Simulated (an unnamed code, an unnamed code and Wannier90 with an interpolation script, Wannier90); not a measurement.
# MgO (Fm-3m): what limits a Wannier interpolation of GW, part 2 of 2

Aim: vary the Wannier model and the GW settings for MgO (Fm-3m) and see what the interpolated bands lose.

Wannier90 4.0.3; maximally localised Wannier functions from the overlaps of LDA states (plane waves, PAW). Known limits of the many-body steps: not at the basis limit; coarse k mesh.

So far. Step 2 (Wannier model on 10×10×10, by Wannier90): Near the gap the model misses directly solved bands by 0.6 meV r.m.s. and by 3 meV at most in the window tested. This tests the starting bands, not the corrections carried with them. Step 3 (Wannier model on 10×10×10, by the program's own …): Near the gap the model misses directly solved bands by 0.6 meV r.m.s. and by 3 meV at most in the window tested. This tests the starting bands, not the corrections carried with them.

The database entry behind the starting cell lists a temperature of 1305 K, so it need not match the best structure at ambient conditions.

## 5. G0W0: 10×10×10 mesh, 89 empty bands, screening to 160 eV

G0W0 replaces the xc potential by the self-energy, built once from these orbitals. Only a window of levels is corrected, while the sums run over the empty bands that the input names.

This step: G0W0 on LDA, plane waves, PAW.

The input, input.yaml:

```yaml
crystal:
  lattice:
    - [0.0, 2.13515, 2.13515]
    - [2.13515, 0.0, 2.13515]
    - [2.13515, 2.13515, 0.0]
  atoms:
    - { symbol: Mg, position: [0.0, 0.0, 0.0] }
    - { symbol: O, position: [0.5, 0.5, 0.5] }
kpoints:
  mp_grid: { grid: [10, 10, 10] }
hamiltonian:
  xc: lda
scf:
  occupations: { method: fixed }
gw:
  n_empty_bands: 89
  ecut_chi: 160.0
  qp_bands: [v3, c1]
  screening: { model: contour_deformation }
```

Command:

```console
> dft run input.yaml --threads 12 --pin off --max-ram 22118MiB --backend cpu --events-out ev --progress --plain --runs-dir out
```

Numbers of over 12 decimals in the logs are rounded to 6 here.

Log:

```text
[...]
Crystal: 2 atoms, lattice volume = 19.468 Å³
Basis set: ecut = 420 eV, 339 PW (Γ)
Bands: 12, of which v1, the nominal top of the filled ones, is band 8 counted from 1 (7 counted from 0)
Symmetry: 48 space group operations
[...]
k-points: 47 of 1000
[...]
1     9     12.1569   -10.9138    -3.5650   -15.7870  0.8355    13.4754    13.4651  root
[...]
46     6      4.0309   -23.3371     4.5357   -17.2871  0.7670     2.4804     2.5166  root
    46     7      4.8129   -23.8514     4.4017   -17.9934  0.7725     3.3274     3.3566  root
    46     8      5.5686   -24.4875     4.2959   -18.8138  0.7757     4.1673     4.1908  root
    46     9     17.8672    -6.9369    -4.6425   -13.1259  0.8228    19.4384    19.4138  root
[key lines of the parts left out:]
SCF converged after 6 iterations
Free energy (F): -2460.008253 eV
Fermi energy:    7.261425 eV
```

It took 3.7 min on 12 threads of Arm Neoverse N1, shared host; peak memory 0.41 GiB.

The G0W0 gap on the mesh is 6.706 eV.

## 6. G0W0: 5×5×5 mesh, 89 empty bands, screening to 160 eV

Edit input.yaml of step 5 so:

```diff
@@ -9,3 +9,3 @@
 kpoints:
-  mp_grid: { grid: [10, 10, 10] }
+  mp_grid: { grid: [5, 5, 5] }
 hamiltonian:
```

Log:

```text
[...]
Crystal: 2 atoms, lattice volume = 19.468 Å³
Basis set: ecut = 420 eV, 339 PW (Γ)
Bands: 12, of which v1, the nominal top of the filled ones, is band 8 counted from 1 (7 counted from 0)
Symmetry: 48 space group operations
[...]
k-points: 10 of 125
[...]
1     9     13.3414   -10.8463    -3.8415   -16.1067  0.8274    14.7757    14.7602  root
[...]
9     6      3.8713   -23.1612     4.5384   -17.1152  0.7653     2.3269     2.3638  root
     9     7      4.9654   -23.9494     4.3926   -18.1184  0.7727     3.4985     3.5270  root
     9     8      5.9228   -24.8772     4.3041   -19.2300  0.7759     4.5576     4.5797  root
     9     9     17.7462    -9.4829    -4.8237   -16.0570  0.8101    19.5331    19.4965  root
[key lines of the parts left out:]
SCF converged after 6 iterations
Free energy (F): -2460.006100 eV
Fermi energy:    7.264838 eV
```

Wall time 4.7 s (12 threads); peak memory 0.35 GiB; 30 s of CPU time.

The G0W0 gap on the mesh is 6.720 eV.

## 7. G0W0: 10×10×10 mesh, 41 empty bands, screening to 96 eV

input.yaml, the sections that differ from step 6:

```yaml
kpoints:
  mp_grid: { grid: [10, 10, 10] }
gw:
  n_empty_bands: 41
  ecut_chi: 96
  qp_bands: [v3, c1]
  screening: { model: contour_deformation }
# crystal, hamiltonian, scf: as in step 6
```

Log:

```text
[...]
Crystal: 2 atoms, lattice volume = 19.468 Å³
Basis set: ecut = 420 eV, 339 PW (Γ)
Bands: 12, of which v1, the nominal top of the filled ones, is band 8 counted from 1 (7 counted from 0)
Symmetry: 48 space group operations
[...]
k-points: 47 of 1000
[...]
1     9     12.1569   -10.9138    -3.4772   -15.7870  0.8381    13.5651    13.5529  root
[...]
46     6      4.0309   -23.3371     4.7074   -17.2871  0.7696     2.6605     2.6884  root
    46     7      4.8129   -23.8514     4.5948   -17.9934  0.7755     3.5282     3.5497  root
    46     8      5.5686   -24.4875     4.5195   -18.8138  0.7789     4.3982     4.4144  root
    46     9     17.8672    -6.9369    -4.4889   -13.1259  0.8234    19.5982    19.5673  root
[key lines of the parts left out:]
SCF converged after 6 iterations
Free energy (F): -2460.008253 eV
Fermi energy:    7.261425 eV
```

Run time: 86 s. Hardware: 12 threads; peak memory 0.33 GiB; 11 min of CPU time.

The G0W0 gap on the mesh is 6.489 eV.

## 8. G0W0: 10×10×10 mesh, 89 empty bands, screening to 160 eV, plasmon pole

Edit input.yaml of step 7 so:

```diff
@@ -15,5 +15,5 @@
 gw:
-  n_empty_bands: 41
-  ecut_chi: 96
+  n_empty_bands: 89
+  ecut_chi: 160.0
   qp_bands: [v3, c1]
-  screening: { model: contour_deformation }
+  screening: { model: godby_needs }
```

Log:

```text
[...]
Crystal: 2 atoms, lattice volume = 19.468 Å³
Basis set: ecut = 420 eV, 339 PW (Γ)
Bands: 12, of which v1, the nominal top of the filled ones, is band 8 counted from 1 (7 counted from 0)
Symmetry: 48 space group operations
[...]
k-points: 47 of 1000
[...]
1     9     12.1569   -10.9138    -3.5325   -15.7870  0.8464    13.5036    13.4977  root
[...]
46     6      4.0309   -23.3371     4.4505   -17.2871  0.7951     2.4210     2.4314  root
    46     7      4.8129   -23.8514     4.3499   -17.9934  0.8015     3.2906     3.3048  root
    46     8      5.5686   -24.4875     4.2737   -18.8138  0.7998     4.1602     4.1686  root
    46     9     17.8672    -6.9369    -4.5652   -13.1259  0.8445    19.5057    19.4910  root
[key lines of the parts left out:]
SCF converged after 6 iterations
Free energy (F): -2460.008253 eV
Fermi energy:    7.261425 eV
```

Elapsed: 3.1 min, on 12 threads; peak memory 1.1 GiB.

The G0W0 gap on the mesh is 6.694 eV.

## 9. Interpolated results

Times are wall times on 12 threads of Arm Neoverse N1, shared host, good to a factor of about two.

| GW mesh | empty bands | cutoff (eV) | frequency | gap on mesh (eV) | gap over zone (eV) | direct gap (eV) | valence width (eV) | GW time |
| --- | --- | --- | --- | --- | --- | --- | --- | --- |
| 10×10×10 | 89 | 160 | contour deformation | 6.706 | 6.706 | 6.706 | 4.887 | 3.7 min |
| 5×5×5 | 89 | 160 | contour deformation | 6.720 | 6.722 | 6.722 | 4.887 | 4.7 s |
| 10×10×10 | 41 | 96 | contour deformation | 6.489 | 6.489 | 6.489 | 5.005 | 86 s |
| 10×10×10 | 89 | 160 | plasmon pole | 6.694 | 6.694 | 6.694 | 5.097 | 3.1 min |

## 10. Outcome

| Quantity | Value |
| --- | --- |
| 10×10×10 mesh, 89 empty bands, screening to 160 eV | 6.71 eV |
| 5×5×5 mesh, 89 empty bands, screening to 160 eV | 6.72 eV |
| 10×10×10 mesh, 41 empty bands, screening to 96 eV | 6.49 eV |
| 10×10×10 mesh, 89 empty bands, screening to 160 eV, plasmon pole | 6.69 eV |

What this shows: The largest change, −0.22 eV in the gap over the zone, comes with 10×10×10 mesh, 41 empty bands, screening to 96 eV. The first run is a reference, not a converged one, and where a row moves several settings no single cause can be named. Rows on another GW mesh add that mesh's corrections to the bands of the one model. The program's own minimiser ends at the same spread as the first model, 5.82 Å², from the same trial orbitals; this need not be the lowest minimum. With 5×5×5 mesh, 89 empty bands, screening to 160 eV the gap over the zone moves by +0.02 eV and that on the mesh by +0.01 eV. With 10×10×10 mesh, 41 empty bands, screening to 96 eV the gap over the zone moves by −0.22 eV and that on the mesh by −0.22 eV. With 10×10×10 mesh, 89 empty bands, screening to 160 eV, plasmon pole the gap over the zone moves by −0.01 eV and that on the mesh by −0.01 eV. Gaps over the zone and on the mesh differ where an edge lies off the mesh, or where a GW run starts from another density: the starting gap over the zone is 4.266 eV, on the GW meshes it is 4.266 eV and 4.263 eV.

[Paths, hosts, dates, memory and timing lines, banners, echoed tables and standing remarks are left out of the program output.]

[Logs are printed without paths, hosts, clocks, repeated set-up lines and the standing remarks that a program may print on its own settings, such as how far it seeks lower states.]

[Runs of the session that timed out or met a known fault of the program may be left out.]

[Hosts, paths, dates, database ids (printed as entryN), source tags and the programs' standing remarks are cut or masked in the printed files.]
